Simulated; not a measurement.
InSe (R3m), computed twice by G0W0.

The database entry behind the starting cell differs from later determinations by our own check (c about 1.5 % long), so it need not match the best structure at ambient conditions.

```xyz
4
Lattice="2.0000 1.1547 8.4400 -2.0000 1.1547 8.4400 0.0000 -2.3094 8.4400" Properties=species:S:1:pos:R:3 pbc="T T T"
In    0.0000    0.0000    0.0000
In    0.0000    0.0000    2.8206
Se    0.0000    0.0000   15.6098
Se    0.0000    0.0000   20.9675
```

The cell and positions come from the Crystallography Open Database and are kept as given unless a step says otherwise. PAW set soft_2, made with PBE.

The first (start r2SCAN, 4×4×4 mesh, 349 empty bands, screening to 120 eV, plasmon pole; 1 × NVIDIA H100 80GB HBM3 (shared by 6 runs) with 3 threads of AMD EPYC 7R13 (Zen 3), shared host) gave, on its mesh: starting gap 0.86 eV, G0W0 gap 1.41 eV, RPA ε∞ (mean) 8.80, 73 s.

**Question.** The second changes start from r2SCAN to LDA and frequency model from plasmon pole to contour deformation. What does it give?

It gave: starting gap 0.21 eV, G0W0 gap 0.81 eV, RPA ε∞ (mean) 110.56, 34 s. The G0W0 gap moves by −0.59 eV, −0.65 eV from the start and +0.06 eV from the correction. Σc changes by −0.20 eV at the valence top and −0.005 eV at the conduction bottom, and Σx − Vxc between them by −0.13 eV.

Limits: not at the basis limit; screening runs away on this mesh; no spin-orbit coupling.

[Paths, hosts, dates, memory and timing lines, banners, echoed tables and standing remarks are left out of the program output.]

[Logs are printed without paths, hosts, clocks, repeated set-up lines and the standing remarks that a program may print on its own settings, such as how far it seeks lower states.]

[Runs of the session that timed out or met a known fault of the program may be left out.]

[Cells called generated may have been cut or substituted from an entry of the Crystallography Open Database or the Materials Project.]

[Hosts, paths, dates, database ids (printed as entryN), source tags and the programs' standing remarks are cut or masked in the printed files.]
